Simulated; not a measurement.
# Y2Ti2S2O5 (I4/mmm): a sound gap and some common mistakes

How do typical input mistakes show in the output? The test case is Y2Ti2S2O5 (I4/mmm).

Calculated with an electronic-structure code; DFT, r2SCAN, plane waves, PAW; PAW set soft_1.

## (1) Set-up

The structure is tetragonal, space group I4/mmm (No. 139). Conventional cell: a = 3.796 Å, b = 3.796 Å, c = 23.091 Å, α = 90.00°, β = 90.00°, γ = 90.00°. Y has 4 O at 2.46 Å and 5 S at 2.83 to 2.96 Å nearest. Nearest to Ti lie 5 O at 1.81 to 1.96 Å and 1 S at 2.93 Å. S has 5 Y at 2.83 to 2.96 Å and 1 Ti at 2.93 Å nearest. O has 2 Ti at 1.81 Å nearest. Nearest to O lie 2 Ti at 1.96 Å and 2 Y at 2.46 Å. Farther neighbours and most contacts between anions are not listed.

Structure file:

```cif
data_structure
_symmetry_space_group_name_H-M 'I4/mmm'
_symmetry_Int_Tables_number 139
_cell_length_a 3.7960
_cell_length_b 3.7960
_cell_length_c 23.0907
_cell_angle_alpha 90.000
_cell_angle_beta 90.000
_cell_angle_gamma 90.000
_cell_volume 332.73
loop_
_atom_site_label
_atom_site_type_symbol
_atom_site_symmetry_multiplicity
_atom_site_Wyckoff_symbol
_atom_site_fract_x
_atom_site_fract_y
_atom_site_fract_z
_atom_site_occupancy
Y1 Y 4 e 0.50000 0.50000 0.16670 1
Ti1 Ti 4 e 0.50000 0.50000 0.42149 1
S1 S 4 e 0.50000 0.50000 0.29475 1
O1 O 2 a 0.00000 0.00000 0.00000 1
O2 O 8 g 0.00000 0.50000 0.40080 1
```

The cell and positions are those that the Materials Project relaxed with its own functionals (PBE, PBE+U or r2SCAN), kept fixed. In the band run's own cell and settings the largest force is 0.22 eV/Å.

## (2) The sound run: r2SCAN bands

Levels along a band path, at the cheap level, show where the edges lie and whether the meshes to come will hold them.

Input file input.yaml:

```yaml
crystal:
  lattice:
    - [-1.898002, 1.898002, 11.54533]
    - [1.898002, -1.898002, 11.54533]
    - [1.898002, 1.898002, -11.54533]
  atoms:
    - { symbol: "Y", position: [0.666698, 0.666698, 0.0] }
    - { symbol: "Y", position: [0.333302, 0.333302, 0.0] }
    - { symbol: Ti, position: [0.921493, 0.921493, 0.0] }
    - { symbol: Ti, position: [0.078507, 0.078507, 0.0] }
    - { symbol: S, position: [0.794752, 0.794752, 0.0] }
    - { symbol: S, position: [0.205248, 0.205248, 0.0] }
    - { symbol: O, position: [0.0, 0.0, 0.0] }
    - { symbol: O, position: [0.900805, 0.400805, 0.5] }
    - { symbol: O, position: [0.599195, 0.099195, 0.5] }
    - { symbol: O, position: [0.400805, 0.900805, 0.5] }
    - { symbol: O, position: [0.099195, 0.599195, 0.5] }
kpoints:
  mp_grid: { grid: [8, 8, 8] }
  band_path:
    path:
      - [[0.0, 0.0, 0.0], [0.0, 0.0, 0.5], [0.25, 0.25, 0.25], [0.0, 0.5, 0.0], [0.0, 0.0, 0.0], [0.5, 0.5, -0.5], [0.25675648, 0.74324352, -0.25675648]]
      - [[-0.25675648, 0.25675648, 0.25675648], [0.0, 0.0, 0.0]]
      - [[0.0, 0.0, 0.5], [-0.01351296, 0.01351296, 0.5]]
      - [[0.5, 0.5, -0.01351296], [0.5, 0.5, -0.5]]
    npoints: 10
hamiltonian:
  xc: r2scan
  pseudopotentials: { kind: paw, paw: { folder: soft_1 } }
scf:
  occupations: { method: fermi_dirac, width: 0.02 }
  n_extra_bands: 7
output:
  eigenvalues: true
  forces: true
  stress: true
  write_density: true
  write_potential: true
  elf: true
  volumetric_format: npy
```

The run is started by

```sh
$ dft run input.yaml --threads 3 --pin off --max-ram 92160MiB --backend cuda --events-out ev --progress --plain --runs-dir out --devices 1 --max-vram 13GiB
```

Numbers of over 12 decimals in the logs are rounded to 6 here.

What it wrote:

```text
basis.fft_grid_basis auto: the FFT boxes are laid along the combinations [[1, -1, 0], [0, 1, 0], [1, 0, 1]] of the cell's own vectors, 5.368, 11.853 and 3.796 Å long. The dense box has 40×90×30 points. Along the cell's own vectors, as sized, it would have 90×90×90, 6.75 times as many. Of the 16 symmetry operations that the crystal satisfies within crystal.symmetry.tolerance (time reversal apart; of a slab, those that [...]
scf.n_extra_bands = 7 over 44 filled bands (N_el = 88.0): the run solves 51 bands
GPUs: using 1 of 1 available (devices: 1).
Engine: dft, x86_64-unknown-linux-gnu
Pseudopotentials: kind: paw
Pseudopotential: Y, paw, valence charge 11, recommended cutoff 500 eV (meta_gga), soft_1/Y.paw
Pseudopotential: Ti, paw, valence charge 12, recommended cutoff 500 eV (meta_gga), soft_1/Ti.paw
Pseudopotential: S, paw, valence charge 6, recommended cutoff 500 eV (meta_gga), soft_1/S.paw
Pseudopotential: O, paw, valence charge 6, recommended cutoff 500 eV (meta_gga), soft_1/O.paw
Functional definition: r2SCAN
  parameter k0 = 0.174
  parameter k1 = 0.065
  parameter a1 = 4.9479
  exchange = r2scan_x(k0 = k0, k1 = k1, a1 = a1)
  correlation = r2scan_c
device memory: the entry about to start is reckoned to put 4.6 GiB on a device that reports 44.7 GiB free (of which the cap on the GPU budget leaves the run 13.0 GiB)
GPU FFT provider: cuFFT
GPU libraries: cuBLAS 13.8.2, cuFFT 12.4.0, cuSOLVER 12.3.4
Crystal: 11 atoms, lattice volume = 166.364 Å³
Basis set: ecut = 500 eV, 4231 PW (Γ), FFT grids on a1−a2, a2, a1+a3, exchange–correlation on 160×360×120 points (64 copies of the dense FFT grid, shifted against one another)
Bands: 51, of which v1, the nominal top of the filled ones, is band 44 counted from 1 (43 counted from 0)
Symmetry: 16 space group operations
Space group: I4/mmm (ITA 139), of the structure as read, at distance tolerance 5.5e-5 Å
k-points: 59 of 512
Non-local potential: Y, projectors of the file, l = 0: 3, l = 1: 2, l = 2: 2, l = 3: 1
Non-local potential: Ti, projectors of the file, l = 0: 3, l = 1: 2, l = 2: 3, l = 3: 1
Non-local potential: S, projectors of the file, l = 0: 2, l = 1: 2, l = 2: 1
Non-local potential: O, projectors of the file, l = 0: 2, l = 1: 2, l = 2: 1
PAW form: soft (Blöchl's): semilocal exchange-correlation on the pseudo side does not see the compensation charge
PAW frozen core: Y, regenerated for the run's functional (the file was generated under x = pbe(κ = 0.804, μ = 0.219515), c = pbe(β = 0.066725))
PAW frozen core: Ti, regenerated for the run's functional (the file was generated under x = pbe(κ = 0.804, μ = 0.219515), c = pbe(β = 0.066725))
[...]
SCF iter   9: F=—  HF=-17404.981859 eV  |F-HF|=—  |Δ(HF+E_count)|=   5.58e-5  Δρ=4.49e-5  dr2=5.24e-6  dr2_τ=2.20e-7  ethr=1.68e-7  ⟨swp⟩=2.0  Hψ=4471  notcnv=0  defer=92
SCF iter  10: F=—  HF=-17404.982123 eV  |F-HF|=—  |Δ(HF+E_count)|=   2.64e-4  Δρ=1.02e-5  dr2=1.69e-7  dr2_τ=1.87e-8  ethr=5.96e-9  ⟨swp⟩=2.0  Hψ=4177  notcnv=0  defer=92
SCF iter  11: F=-17404.982123 eV  HF=-17404.982123 eV  |F-HF|=1.45e-8  |Δ(HF+E_count)|=   5.13e-7  Δρ=2.68e-6  dr2=1.24e-8  dr2_τ=2.24e-9  ethr=1.14e-10  ⟨swp⟩=24.5  Hψ=32898  notcnv=0
SCF 1 converged in 11 iterations: F = -17404.982123 eV  dr2 = 1.24e-8
[...]
device memory: the entry about to start is reckoned to put 2.7 GiB on a device that reports 51.3 GiB free (of which the cap on the GPU budget leaves the run 13.0 GiB)
NSCF: frozen V_eff on 94 k-points
SCF converged after 11 iterations
Free energy (F): -17404.982123 eV
Harris-Foulkes:  -17404.982123 eV  (|F-HF|=1.45e-8)
Internal energy: -17404.982123 eV  (E = F + TS)
E sigma→0 (E₀):  -17404.982123 eV
Fermi energy:    8.962701 eV
--- Per-component energies (eV) ---
  E_band       = -745.469572
  E_kinetic    = 2250.651506
  E_local      = -6422.226245  (includes V_loc(G=0)·N_el)
  E_nonlocal   = 488.009410
  E_hartree    = 2496.180241
  E_xc         = -1103.882620
  E_vxc        = -1482.953754  (∫ρ·V_xc dr)
  E_paw        = -9814.982717  (= ΣΔE_a)
  E_vpaw       = -658.763133  (= ΣTr[D̂ρ^β])
  E_aug_tail   = 0.001297  (compensation charges beyond the density's cutoff)
  E_vtau       = 87.445862  (kinetic-family band-sum trace: ∫τ·v_τ [+ j·A + Jᵃ·Aᵃ] dr)
  E_ewald      = -5297.538939
  E_core_change = -1.194057  (= ΣΔE_core)
  E_smearing   = -0.000000  (= −TS)
  E_closure    = 0.000000  (closes the sum)
  Σ components = -17404.982123   (vs F -17404.982123, Δ=0.00e0)
--- Forces (eV/Å), atoms counted from 1 ---
  atom   1  Y      0.00000000    -0.00000000    -0.20370340
  atom   2  Y      0.00000000    -0.00000000     0.20370340
  atom   3  Ti     0.00000000     0.00000000     0.22376651
  atom   4  Ti     0.00000000    -0.00000000    -0.22376651
  atom   5  S      0.00000000    -0.00000000     0.14982167
  atom   6  S      0.00000000    -0.00000000    -0.14982167
  atom   7  O     -0.00000000     0.00000000     0.00000000
  atom   8  O     -0.00000000     0.00000000    -0.08100496
  atom   9  O      0.00000000    -0.00000000     0.08100496
  atom  10  O      0.00000000    -0.00000000    -0.08100496
  atom  11  O      0.00000000     0.00000000     0.08100496
  max |Σ_I F_I| component: 1.11e-16 eV/Å
--- Stress (GPa, compression-positive) ---
       -3.134857       0.000000       0.000000
        0.000000      -3.134857       0.000000
       -0.000000       0.000000      -3.230404
  P = ⅓ Tr σ = -3.1667 GPa (-31.667 kbar)
--- Band table (eV; the first three rows and the last of 59) ---
  k-point 0: bands = [... 40 lower, 7.0842, 8.1000, 8.3783, 8.3783, 9.5383, 9.5621, 10.7516, 10.7516, ... 3 higher]
  k-point 1: bands = [... 40 lower, 6.7039, 7.6260, 8.0771, 8.2339, 9.9794, 9.9895, 10.3120, 10.5511, ... 3 higher]
  k-point 2: bands = [... 40 lower, 6.6115, 7.2834, 7.6455, 7.6994, 10.0551, 10.2652, 10.6727, 10.7735, ... 3 higher]
  k-point 58: bands = [... 40 lower, 7.0955, 8.0154, 8.3780, 8.3780, 9.5397, 9.5608, 10.7566, 10.7566, ... 3 higher]
```

The job ended after 23 s (1 × NVIDIA H100 80GB HBM3 (shared by 6 runs) with 3 threads of AMD EPYC 7R13 (Zen 3), shared host; peak memory 1.6 GiB).

Numbers from this step:

| Item | Value |
| --- | --- |
| pressure | -3.167 GPa |
| filled bands | 44 |
| gap | 1.160 eV |
| valence top at | Γ |
| conduction bottom at | Γ |
| least direct gap | 1.160 eV |

The gap is direct, at Γ.

## (3) Faulty input 1

input.yaml, the sections that differ from step 2:

```yaml
kpoints:
  mp_grid: { grid: [1, 1, 1] }
output:
  eigenvalues: true
  forces: true
  stress: true
# crystal, hamiltonian, scf: as in step 2
```

What it wrote:

```text
[...]
GPUs: using 1 of 1 available (devices: 1).
[...]
GPU FFT provider: cuFFT
GPU libraries: cuBLAS 13.8.2, cuFFT 12.4.0, cuSOLVER 12.3.4
Crystal: 11 atoms, lattice volume = 166.364 Å³
Basis set: ecut = 500 eV, 4231 PW (Γ), FFT grids on a1+a3, a2+a3, a3, exchange–correlation on 120×120×360 points (64 copies of the dense FFT grid, shifted against one another)
Bands: 51, of which v1, the nominal top of the filled ones, is band 44 counted from 1 (43 counted from 0)
Symmetry: 16 space group operations
[...]
k-points: 1
[...]
GPU buffer pool allocated for 81000 grid points (all kernels)
[...]
SCF iter   1: F=—  HF=-17394.003909 eV  |F-HF|=—  |Δ(HF+E_count)|=         —  Δρ=6.94e-2  dr2=2.61e1  dr2_τ=8.96e-1  ethr=3.10e-3  ⟨swp⟩=8.0  Hψ=203  notcnv=0
[...]
SCF iter  30: F=-17390.189563 eV  HF=-17390.189563 eV  |F-HF|=2.11e-8  |Δ(HF+E_count)|=   4.11e-9  Δρ=2.23e-6  dr2=2.51e-8  dr2_τ=6.52e-10  ethr=6.80e-11  ⟨swp⟩=3.0  Hψ=141  notcnv=0
SCF 1 converged in 30 iterations: F = -17390.189563 eV  dr2 = 2.51e-8
[...]
SCF converged after 30 iterations
Free energy (F): -17390.189563 eV
[...]
Internal energy: -17390.139368 eV  (E = F + TS)
E sigma→0 (E₀):  -17390.164466 eV
Entropy (-TS):   -0.050195 eV (-4.563 meV/atom)
Fermi energy:    9.166419 eV
[...]
--- Forces (eV/Å), atoms counted from 1 ---
  atom   1  Y      0.00000000     0.00000000    -4.58421061
  atom   2  Y      0.00000000     0.00000000     4.58421061
  atom   3  Ti     0.00000000     0.00000000    12.39366731
  atom   4  Ti     0.00000000     0.00000000   -12.39366731
  atom   5  S      0.00000000     0.00000000    -1.97088538
  atom   6  S      0.00000000     0.00000000     1.97088538
  atom   7  O      0.00000000     0.00000000     0.00000000
  atom   8  O      0.00000000     0.00000000    -7.05895995
  atom   9  O      0.00000000     0.00000000     7.05895995
  atom  10  O      0.00000000     0.00000000    -7.05895995
  atom  11  O      0.00000000     0.00000000     7.05895995
  max |Σ_I F_I| component: 4.44e-15 eV/Å
--- Stress (GPa, compression-positive) ---
       18.706757      -0.000000       0.000000
       -0.000000      18.706757       0.000000
        0.000000       0.000000      -0.192886
  P = ⅓ Tr σ = 12.4069 GPa (124.069 kbar)
--- Band table (eV) ---
  k-point 0: bands = [... 40 lower, 7.7673, 8.8766, 9.1220, 9.1220, 9.2017, 9.2254, 10.4690, 10.4690, ... 3 higher]
```

Wall time 8.1 s (1 × NVIDIA H100 80GB HBM3 (shared by 6 runs) with 3 threads); peak memory 0.9 GiB; 4.3 s of CPU time.

It printed:

```
Fermi energy     : 9.166 eV
pressure         : 12.41 GPa
gap              : 0.07970 eV
least direct gap : 0.07970 eV
```

Question: What is wrong here?

The run ended normally, though the input holds a fault or crude settings.

The fault: gap read at the zone centre alone. One k point gives a poor density, and only the levels at Γ. The gap by band count reads 0.08 eV against 1.16 eV.

## (4) Faulty input 2

Edit input.yaml of step 3 so:

```diff
@@ -2,5 +2,5 @@
   lattice:
-    - [-1.898002, 1.898002, 11.54533]
-    - [1.898002, -1.898002, 11.54533]
-    - [1.898002, 1.898002, -11.54533]
+    - [-3.5867039173, 3.5867039173, 21.8175114341]
+    - [3.5867039173, -3.5867039173, 21.8175114341]
+    - [3.5867039173, 3.5867039173, -21.8175114341]
   atoms:
@@ -18,3 +18,3 @@
 kpoints:
-  mp_grid: { grid: [1, 1, 1] }
+  mp_grid: { grid: [4, 4, 4] }
 hamiltonian:
@@ -23,4 +23,5 @@
 scf:
-  occupations: { method: fermi_dirac, width: 0.02 }
+  occupations: { method: fermi_dirac, width: 0.1 }
   n_extra_bands: 7
+  max_iter: 50
 output:
```

What it wrote:

```text
basis.fft_grid_basis auto: the FFT boxes are laid along the combinations [[1, 0, 1], [0, 1, 1], [0, 0, 1]] of the cell's own vectors, 7.173, 7.173 and 22.399 Å long. The dense box has 54×54×180 points. Along the cell's own vectors, as sized, it would have 180×180×180, 11.11 times as many. Of the 16 symmetry operations that the crystal satisfies within crystal.symmetry.tolerance (time reversal apart; of a slab, those  [...]
scf.n_extra_bands = 7 over 44 filled bands (N_el = 88.0): the run solves 51 bands
GPUs: using 1 of 1 available (devices: 1).
Engine: dft, x86_64-unknown-linux-gnu
Pseudopotentials: kind: paw
Pseudopotential: Y, paw, valence charge 11, recommended cutoff 500 eV (meta_gga), soft_1/Y.paw
Pseudopotential: Ti, paw, valence charge 12, recommended cutoff 500 eV (meta_gga), soft_1/Ti.paw
Pseudopotential: S, paw, valence charge 6, recommended cutoff 500 eV (meta_gga), soft_1/S.paw
Pseudopotential: O, paw, valence charge 6, recommended cutoff 500 eV (meta_gga), soft_1/O.paw
Functional definition: r2SCAN
  parameter k0 = 0.174
  parameter k1 = 0.065
  parameter a1 = 4.9479
  exchange = r2scan_x(k0 = k0, k1 = k1, a1 = a1)
  correlation = r2scan_c
device memory: the entry about to start is reckoned to put 6.9 GiB on a device that reports 47.0 GiB free (of which the cap on the GPU budget leaves the run 13.0 GiB)
GPU FFT provider: cuFFT
GPU libraries: cuBLAS 13.8.2, cuFFT 12.4.0, cuSOLVER 12.3.4
Crystal: 11 atoms, lattice volume = 1122.681 Å³
Basis set: ecut = 500 eV, 28499 PW (Γ), FFT grids on a1+a3, a2+a3, a3, exchange–correlation on 216×216×720 points (64 copies of the dense FFT grid, shifted against one another)
Bands: 51, of which v1, the nominal top of the filled ones, is band 44 counted from 1 (43 counted from 0)
Symmetry: 16 space group operations
Space group: I4/mmm (ITA 139), of the structure as read, at distance tolerance 1.0e-4 Å
k-points: 13 of 64
Non-local potential: Y, projectors of the file, l = 0: 3, l = 1: 2, l = 2: 2, l = 3: 1
Non-local potential: Ti, projectors of the file, l = 0: 3, l = 1: 2, l = 2: 3, l = 3: 1
Non-local potential: S, projectors of the file, l = 0: 2, l = 1: 2, l = 2: 1
Non-local potential: O, projectors of the file, l = 0: 2, l = 1: 2, l = 2: 1
PAW form: soft (Blöchl's): semilocal exchange-correlation on the pseudo side does not see the compensation charge
PAW frozen core: Y, regenerated for the run's functional (the file was generated under x = pbe(κ = 0.804, μ = 0.219515), c = pbe(β = 0.066725))
PAW frozen core: Ti, regenerated for the run's functional (the file was generated under x = pbe(κ = 0.804, μ = 0.219515), c = pbe(β = 0.066725))
PAW frozen core: S, regenerated for the run's functional (the file was generated under x = pbe(κ = 0.804, μ = 0.219515), c = pbe(β = 0.066725))
[...]
SCF iter   3: F=—  HF=-17359.098674 eV  |F-HF|=—  |Δ(HF+E_count)|=    1.81e2  Δρ=7.84e-2  dr2=1.80e2  dr2_τ=1.86e0  ethr=3.10e-3  ⟨swp⟩=15.6  Hψ=8898  notcnv=0  defer=2
SCF iter   4: F=—  HF=-17337.653477 eV  |F-HF|=—  |Δ(HF+E_count)|=    2.14e1  Δρ=3.52e-2  dr2=1.24e2  dr2_τ=1.34e0  ethr=3.10e-3  ⟨swp⟩=12.6  Hψ=4027  notcnv=0  defer=8
SCF iter   5: F=—  HF=-17334.918365 eV  |F-HF|=—  |Δ(HF+E_count)|=    2.74e0  Δρ=3.03e-2  dr2=3.03e1  dr2_τ=7.13e-1  ethr=3.10e-3  ⟨swp⟩=3.4  Hψ=1492  notcnv=0
SCF iter   6: F=—  HF=-17337.207811 eV  |F-HF|=—  |Δ(HF+E_count)|=    2.29e0  Δρ=1.54e-1  dr2=7.74e2  dr2_τ=1.40e1  ethr=3.10e-3  ⟨swp⟩=9.1  Hψ=4257  notcnv=0  recentre
SCF iter   7: F=—  HF=-17332.864266 eV  |F-HF|=—  |Δ(HF+E_count)|=    4.34e0  Δρ=3.85e-2  dr2=8.97e1  dr2_τ=9.83e-1  ethr=3.10e-3  ⟨swp⟩=7.8  Hψ=3488  notcnv=0
SCF iter   8: F=—  HF=-17362.368308 eV  |F-HF|=—  |Δ(HF+E_count)|=    2.95e1  Δρ=2.41e-1  dr2=1.45e3  dr2_τ=4.12e1  ethr=3.10e-3  ⟨swp⟩=14.6  Hψ=6470  notcnv=1  recentre
SCF iter   9: F=—  HF=-17333.714325 eV  |F-HF|=—  |Δ(HF+E_count)|=    2.87e1  Δρ=1.19e-1  dr2=3.39e2  dr2_τ=8.65e0  ethr=3.10e-3  ⟨swp⟩=9.4  Hψ=4331  notcnv=0
SCF iter  10: F=—  HF=-17344.373423 eV  |F-HF|=—  |Δ(HF+E_count)|=    1.07e1  Δρ=1.90e-1  dr2=9.09e2  dr2_τ=2.09e1  ethr=3.10e-3  ⟨swp⟩=5.4  Hψ=1992  notcnv=0  recentre
[...]
SCF iter  41: F=—  HF=-17331.172692 eV  |F-HF|=—  |Δ(HF+E_count)|=   1.21e-3  Δρ=1.25e-3  dr2=6.46e-2  dr2_τ=1.22e-3  ethr=4.64e-6  ⟨swp⟩=3.5  Hψ=1042  notcnv=0
SCF iter  42: F=—  HF=-17331.172793 eV  |F-HF|=—  |Δ(HF+E_count)|=   1.01e-4  Δρ=1.05e-3  dr2=3.53e-2  dr2_τ=7.16e-4  ethr=4.64e-6  ⟨swp⟩=2.1  Hψ=785  notcnv=0
SCF iter  43: F=-17331.161610 eV  HF=-17331.171633 eV  |F-HF|=1.00e-2  |Δ(HF+E_count)|=   1.16e-3  Δρ=7.54e-4  dr2=1.31e-2  dr2_τ=3.46e-4  ethr=4.64e-6  ⟨swp⟩=5.2  Hψ=1125  notcnv=0
SCF iter  44: F=-17331.149662 eV  HF=-17331.171173 eV  |F-HF|=2.15e-2  |Δ(HF+E_count)|=   4.60e-4  Δρ=1.04e-3  dr2=2.57e-2  dr2_τ=5.70e-4  ethr=4.64e-6  ⟨swp⟩=2.1  Hψ=856  notcnv=0
SCF iter  45: F=-17331.163527 eV  HF=-17331.171978 eV  |F-HF|=8.45e-3  |Δ(HF+E_count)|=   8.06e-4  Δρ=8.09e-4  dr2=1.12e-2  dr2_τ=2.50e-4  ethr=4.64e-6  ⟨swp⟩=2.0  Hψ=852  notcnv=0
SCF iter  46: F=-17331.172276 eV  HF=-17331.172597 eV  |F-HF|=3.20e-4  |Δ(HF+E_count)|=   6.18e-4  Δρ=5.74e-4  dr2=2.11e-3  dr2_τ=7.69e-5  ethr=4.64e-6  ⟨swp⟩=2.6  Hψ=875  notcnv=0
SCF iter  47: F=-17331.177573 eV  HF=-17331.176574 eV  |F-HF|=9.98e-4  |Δ(HF+E_count)|=   3.98e-3  Δρ=7.17e-4  dr2=1.84e-3  dr2_τ=1.51e-4  ethr=2.39e-6  ⟨swp⟩=16.2  Hψ=3294  notcnv=1
SCF iter  48: F=-17331.147274 eV  HF=-17331.177870 eV  |F-HF|=3.06e-2  |Δ(HF+E_count)|=   1.30e-3  Δρ=1.49e-3  dr2=3.99e-2  dr2_τ=1.11e-3  ethr=2.09e-6  ⟨swp⟩=75.0  Hψ=8137  notcnv=0  recentre
SCF iter  49: F=-17331.118201 eV  HF=-17331.176606 eV  |F-HF|=5.84e-2  |Δ(HF+E_count)|=   1.26e-3  Δρ=1.68e-3  dr2=6.81e-2  dr2_τ=1.66e-3  ethr=2.09e-6  ⟨swp⟩=29.8  Hψ=4618  notcnv=0
SCF iter  50: F=-17331.162737 eV  HF=-17331.175467 eV  |F-HF|=1.27e-2  |Δ(HF+E_count)|=   1.14e-3  Δρ=9.80e-4  dr2=1.68e-2  dr2_τ=5.25e-4  ethr=2.09e-6  ⟨swp⟩=26.9  Hψ=4478  notcnv=0
Error: did not converge after 50 iterations: dr2 = 1.68e-2 (threshold 1.00e-7), under the density mixer `msr1`, which `scf.mixing.algorithm: auto` chose by the deck's other keys (type `scf.mixing.algorithm: msr1` to keep it); the highest band holds charge, and too few bands can keep an SCF from converging: raise `scf.n_extra_bands` (try 62 bands in all); raise `scf.max_iter`, which need not help a stalled SCF, or adj [...]
```

The job ended after 24 s (1 × NVIDIA H100 80GB HBM3 (shared by 6 runs) with 3 threads; peak memory 1.3 GiB).

Question: What is the fault?

Residual by cycle:

cycle, log10 residual and a bar from the least value:
```
        1        2.4 ###########################
        5        1.5 ######################
       10        3.0 ##############################
       14        1.9 ########################
       19        0.7 ##################
       23       -0.5 ############
       28       -1.5 ######
       32       -2.4 ##
       37       -1.3 ########
       41       -1.2 ########
       46       -2.7 
       50       -1.8 #####
```

No converged result was reached; the numbers in the log don't describe the system.

After 50 cycles the residual stands at 0.017, against 0.046 at cycle 26 and a least value of 0.0018. The cap of 50 cycles in the input ended the loop.

The program's message: “Error: did not converge after 50 iterations: dr2 = 1.68e-2 (threshold 1.00e-7), under the density mixer `msr1`, which `scf.mixing.algorithm: auto` chose by the deck's other keys (type `scf.mixing.algo …”

The fault: lattice typed in bohr. The numbers were read as ångström, so the cell is 1.89 times too long in every direction and the atoms are nearly free.

(Part 1 of 2 ends here.)

[Paths, hosts, dates, memory and timing lines, banners, echoed tables and standing remarks are left out of the program output.]

[Logs are printed without paths, hosts, clocks, repeated set-up lines and the standing remarks that a program may print on its own settings, such as how far it seeks lower states.]

[Runs of the session that timed out or met a known fault of the program may be left out.]

[Cells called generated may have been cut or substituted from an entry of the Crystallography Open Database or the Materials Project.]

[Hosts, paths, dates, database ids (printed as entryN), source tags and the programs' standing remarks are cut or masked in the printed files.]
